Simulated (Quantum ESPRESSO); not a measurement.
**Moments of GdBPd3 from a parallel start**

Aim: the moments that GdBPd3 holds when they start parallel.

Main program and level: Quantum ESPRESSO 7.5; PBE with U = 6 eV on Gd f (atomic projectors); plane waves with SSSP 1.3 efficiency PBE potentials, no spin-orbit coupling.

## (1) The structure

The structure is cubic, space group Pm-3m (No. 221). Conventional cell: a = 4.146 Å, b = 4.146 Å, c = 4.146 Å, α = 90.00°, β = 90.00°, γ = 90.00°. Gd has 12 Pd at 2.93 Å and 8 B at 3.59 Å nearest. B has 6 Pd at 2.07 Å and 8 Gd at 3.59 Å nearest. Pd has 2 B at 2.07 Å and 8 Pd at 2.93 Å and 4 Gd at 2.93 Å nearest. Farther neighbours are not listed.

The cell comes from the Crystallography Open Database.

## (2) Run 1, typed as ferro +

The signs are those of the starting moments on the seeded atoms, the atoms that are given a moment.

pw.in reads:

```
&CONTROL
  calculation = 'scf'
  prefix = 'pwscf'
  outdir = './tmp'
  pseudo_dir = './pseudo'
  disk_io = 'nowf'
/
&SYSTEM
  ibrav = 0
  nat = 5
  ntyp = 3
  ecutwfc = 60
  ecutrho = 360
  nbnd = 68
  occupations = 'smearing'
  smearing = 'fd'
  degauss = 0.00734986
  nspin = 2
  starting_magnetization(1) = 0.3889
  starting_magnetization(2) = 0
  starting_magnetization(3) = 0
/
&ELECTRONS
  conv_thr = 1d-08
  electron_maxstep = 150
  mixing_beta = 0.3
/
ATOMIC_SPECIES
Gd    157.2500 Gd.paw.z_18.atompaw.wentzcovitch.v1.2.upf
B      10.8100 b_pbe_v1.4.uspp.F.UPF
Pd    106.4200 Pd_ONCV_PBE-1.0.oncvpsp.upf
CELL_PARAMETERS angstrom
   4.1460000000    0.0000000000    0.0000000000
   0.0000000000    4.1460000000    0.0000000000
   0.0000000000    0.0000000000    4.1460000000
ATOMIC_POSITIONS crystal
Gd      0.0000000000    0.0000000000    0.0000000000
B       0.5000000000    0.5000000000    0.5000000000
Pd      0.0000000000    0.5000000000    0.5000000000
Pd      0.5000000000    0.0000000000    0.5000000000
Pd      0.5000000000    0.5000000000    0.0000000000
K_POINTS automatic
8 8 8 0 0 0
HUBBARD {atomic}
U Gd-4f 6.0000
```

The run is started by

```console
$ OMP_NUM_THREADS=1 mpirun -n 4 pw.x -nk 4 -in pw.in > pw.out
```

What it wrote:

```text
Program PWSCF v.7.5 starts

     file Gd.paw.z_18.atompaw.wentzcovitch.v1.2.upf: wavefunction(s)  6S 0P 5D 0D 4F 0F renormalized
     Message from routine setup:
     using ibrav=0 with symmetry is DISCOURAGED, use correct ibrav instead

     K-points division:     npool     =       4
     Subspace diagonalization in iterative solution of the eigenvalue problem:

     G-vector sticks info
     --------------------
     sticks:   dense  smooth     PW     G-vecs:    dense   smooth      PW
     Sum        1757    1185    349                55467    30215    4945

     Using Slab Decomposition

     bravais-lattice index     =            0
     lattice parameter (alat)  =       7.8348  a.u.
     unit-cell volume          =     480.9329 (a.u.)^3
     number of atoms/cell      =            5
     number of atomic types    =            3
     number of electrons       =        75.00
     number of Kohn-Sham states=           68
     kinetic-energy cutoff     =      60.0000  Ry
     charge density cutoff     =     360.0000  Ry
     scf convergence threshold =      1.0E-08
     mixing beta               =       0.3000
     number of iterations used =            8  plain     mixing
     Exchange-correlation= PBE
                           (   1   4   3   4   0   0   0)
     Hubbard projectors: atomic
     Hubbard parameters of DFT+U (Dudarev formulation) in eV:
     U(Gd-4f) =  6.0000

     Internal variables: lda_plus_u =T, lda_plus_u_kind = 0

     Internal variables: orbital_resolved =F, hub_pot_fix =F, apply_U = F

     celldm(1)=   7.834805  celldm(2)=   0.000000  celldm(3)=   0.000000
     celldm(4)=   0.000000  celldm(5)=   0.000000  celldm(6)=   0.000000

     crystal axes: (cart. coord. in units of alat)
               a(1) = (   1.000000   0.000000   0.000000 )
               a(2) = (   0.000000   1.000000   0.000000 )
               a(3) = (   0.000000   0.000000   1.000000 )

     reciprocal axes: (cart. coord. in units 2 pi/alat)
               b(1) = (  1.000000  0.000000  0.000000 )
               b(2) = (  0.000000  1.000000  0.000000 )
               b(3) = (  0.000000  0.000000  1.000000 )

     PseudoPot. # 1 for Gd read from file:
     Gd.paw.z_18.atompaw.wentzcovitch.v1.2.upf
     Pseudo is Projector augmented-wave + core cor, Zval = 18.0
     Generated using ATOMPAW code
     Shape of augmentation charge: BESSEL
     Using radial grid of 1110 points,  8 beta functions with:
                l(1) =   0
                l(2) =   0
                l(3) =   1
                l(4) =   1
                l(5) =   2
                l(6) =   2
                l(7) =   3
                l(8) =   3
     Q(r) pseudized with 0 coefficients

     PseudoPot. # 2 for B  read from file:
     b_pbe_v1.4.uspp.F.UPF
     Pseudo is Ultrasoft + core correction, Zval =  3.0
     Generated by new atomic code, or converted to UPF format
     Using radial grid of  781 points,  4 beta functions with:
                l(1) =   0
                l(2) =   0
                l(3) =   1
                l(4) =   1
     Q(r) pseudized with  8 coefficients,  rinner =    1.100   1.100   1.100

     PseudoPot. # 3 for Pd read from file:
     Pd_ONCV_PBE-1.0.oncvpsp.upf
     Pseudo is Norm-conserving, Zval = 18.0
     Generated using ONCVPSP code by D. R. Hamann
     Using radial grid of 1410 points,  6 beta functions with:
                l(1) =   0
                l(2) =   0
                l(3) =   1
                l(4) =   1
                l(5) =   2
                l(6) =   2

     atomic species   valence    mass     pseudopotential
     Gd               18.00   157.25000     Gd( 1.00)
     B                 3.00    10.81000     B ( 1.00)
     Pd               18.00   106.42000     Pd( 1.00)

     Starting magnetic structure
     atomic species   magnetization
     Gd              0.389
     B               0.000
     Pd              0.000

     48 Sym. Ops., with inversion, found

   Cartesian axes

     site n.     atom                  positions (alat units)
         1        Gd     tau(   1) = (   0.0000000   0.0000000   0.0000000  )
         2        B      tau(   2) = (   0.5000000   0.5000000   0.5000000  )
         3        Pd     tau(   3) = (   0.0000000   0.5000000   0.5000000  )
         4        Pd     tau(   4) = (   0.5000000   0.0000000   0.5000000  )
         5        Pd     tau(   5) = (   0.5000000   0.5000000   0.0000000  )

     number of k points=    35  Fermi-Dirac smearing, width (Ry)=  0.0073
                       cart. coord. in units 2pi/alat
        k(    1) = (   0.0000000   0.0000000   0.0000000), wk =   0.0019531
        k(    2) = (   0.0000000   0.0000000   0.1250000), wk =   0.0117188
        k(    3) = (   0.0000000   0.0000000   0.2500000), wk =   0.0117188
        k(    4) = (   0.0000000   0.0000000   0.3750000), wk =   0.0117188
        k(    5) = (   0.0000000   0.0000000  -0.5000000), wk =   0.0058594
        [... 30 further k-points ...]

     Dense  grid:    55467 G-vectors     FFT dimensions: (  48,  48,  48)

     Smooth grid:    30215 G-vectors     FFT dimensions: (  40,  40,  40)

     Generating pointlists ...
     new r_m :   0.2917 (alat units)  2.2853 (a.u.) for type    1
     new r_m :   0.2063 (alat units)  1.6159 (a.u.) for type    2
     new r_m :   0.2063 (alat units)  1.6159 (a.u.) for type    3

     Initial potential from superposition of free atoms

     starting charge      74.9935, renormalised to      75.0000

     STARTING HUBBARD OCCUPATIONS:

     =================== HUBBARD OCCUPATIONS ===================
     ------------------------ ATOM    1 ------------------------
     Tr[ns(  1)] (up, down, total) =   7.00000  0.00000  7.00000
     Atomic magnetic moment for atom   1 =   7.00000
     [... lines left out ...]
     Number of occupied Hubbard levels =    7.0000

     Atomic wfc used for Hubbard projectors are NOT orthogonalized

     Starting wfcs are   66 randomized atomic wfcs +    2 random wfcs
     Checking if some PAW data can be deallocated...

     Self-consistent Calculation

     iteration #  1     ecut=    60.00 Ry     beta= 0.30
     Davidson diagonalization with overlap
     ethr =  1.00E-02,  avg # of iterations =  5.1

     =================== HUBBARD OCCUPATIONS ===================
     ------------------------ ATOM    1 ------------------------
     Tr[ns(  1)] (up, down, total) =   6.99681  0.02954  7.02635
     Atomic magnetic moment for atom   1 =   6.96727
     [... lines left out ...]
     Number of occupied Hubbard levels =    7.0264

     Threshold (ethr) on eigenvalues was too large:
     Diagonalizing with lowered threshold

     Davidson diagonalization with overlap
     ethr =  8.65E-04,  avg # of iterations =  1.2

     total energy              =   -1449.95443875 Ry
     estimated scf accuracy    <       0.64818912 Ry

     total magnetization       =     7.35 Bohr mag/cell
     absolute magnetization    =     7.47 Bohr mag/cell

     iteration #  2     ecut=    60.00 Ry     beta= 0.30
     Davidson diagonalization with overlap
     ethr =  8.64E-04,  avg # of iterations =  1.4

     total energy              =   -1450.09461763 Ry
     estimated scf accuracy    <       0.14416054 Ry

     total magnetization       =     7.51 Bohr mag/cell
     absolute magnetization    =     7.62 Bohr mag/cell

     iteration #  3     ecut=    60.00 Ry     beta= 0.30
     Davidson diagonalization with overlap
     ethr =  1.92E-04,  avg # of iterations =  1.5

     total energy              =   -1450.15772952 Ry
     estimated scf accuracy    <       0.06943151 Ry

     total magnetization       =     7.41 Bohr mag/cell
     absolute magnetization    =     7.52 Bohr mag/cell

     [... further iterations left out ...]

     iteration #  8     ecut=    60.00 Ry     beta= 0.30
     Davidson diagonalization with overlap
     ethr =  1.11E-08,  avg # of iterations =  1.6

     total energy              =   -1450.16227285 Ry
     estimated scf accuracy    <       0.00000106 Ry

     total magnetization       =     7.24 Bohr mag/cell
     absolute magnetization    =     7.30 Bohr mag/cell

     iteration #  9     ecut=    60.00 Ry     beta= 0.30
     Davidson diagonalization with overlap
     ethr =  1.41E-09,  avg # of iterations =  2.0

     total energy              =   -1450.16227470 Ry
     estimated scf accuracy    <       0.00000050 Ry

     total magnetization       =     7.23 Bohr mag/cell
     absolute magnetization    =     7.29 Bohr mag/cell

     iteration # 10     ecut=    60.00 Ry     beta= 0.30
     Davidson diagonalization with overlap
     ethr =  6.63E-10,  avg # of iterations =  1.4

     total energy              =   -1450.16227482 Ry
     estimated scf accuracy    <       0.00000002 Ry

     total magnetization       =     7.23 Bohr mag/cell
     absolute magnetization    =     7.29 Bohr mag/cell

     iteration # 11     ecut=    60.00 Ry     beta= 0.30
     Davidson diagonalization with overlap
     ethr =  2.85E-11,  avg # of iterations =  2.5

     Magnetic moment per site  (integrated on atomic sphere of radius R)
     atom   1 (R=0.292)  charge= 15.5017  magn=  7.0442
     atom   2 (R=0.206)  charge=  2.0768  magn=  0.0049
     atom   3 (R=0.206)  charge= 14.2835  magn=  0.0027
     atom   4 (R=0.206)  charge= 14.2835  magn=  0.0027
     atom   5 (R=0.206)  charge= 14.2835  magn=  0.0027

     End of self-consistent calculation

     =================== HUBBARD OCCUPATIONS ===================
     ------------------------ ATOM    1 ------------------------
     Tr[ns(  1)] (up, down, total) =   7.00201  0.04496  7.04697
     Atomic magnetic moment for atom   1 =   6.95705
     [... lines left out ...]
     Number of occupied Hubbard levels =    7.0470

     [... lines left out ...]
     the Fermi energy is    20.5864 ev

!    total energy              =   -1450.16227484 Ry
     estimated scf accuracy    <          1.0E-09 Ry
     smearing contrib. (-TS)   =      -0.00804610 Ry
     internal energy E=F+TS    =   -1450.15422875 Ry

     The total energy is F=E-TS. E is the sum of the following terms:
     one-electron contribution =    -316.70435638 Ry
     hartree contribution      =     210.40506221 Ry
     xc contribution           =    -101.54305077 Ry
     ewald contribution        =    -776.68920355 Ry
     Hubbard energy            =       0.00940557 Ry
     one-center paw contrib.   =    -465.63208583 Ry

     total magnetization       =     7.23 Bohr mag/cell
     absolute magnetization    =     7.29 Bohr mag/cell

     convergence has been achieved in  11 iterations

=------------------------------------------------------------------------------=
   JOB DONE.
=------------------------------------------------------------------------------=
```

It took 87 s on 4 MPI ranks of Intel Xeon Platinum 8488C (Sapphire Rapids), shared host; peak memory 0.81 GiB; 5.8 min of CPU time.

Spin moment in the atom's sphere by atom:

```csv
atom,spin moment in the atom's sphere (μB)
Gd1,7.04
B2,0.00
Pd3,0.00
Pd4,0.00
Pd5,0.00
```

This step gave:

```yaml
smearing_term_ts: 0.1095 eV
magnetization: 7.232 μB
absolute_magnetization: 7.286 μB
final_state: ferromagnetic
```

(Part 1 of 2 ends here.)

[Logs and program files are shortened in this print: banners, set-up blocks, solver, clock and traceback lines can be left out without a mark of their own.]

[Logs are printed without paths, hosts, clocks, repeated set-up lines and the standing remarks that a program may print on its own settings, such as how far it seeks lower states.]

[Hosts, paths, dates, database ids (printed as entryN), source tags and the programs' standing remarks are cut or masked in the printed files.]

[Where a cell is said to come from a database of computed structures, the database is the Materials Project.]
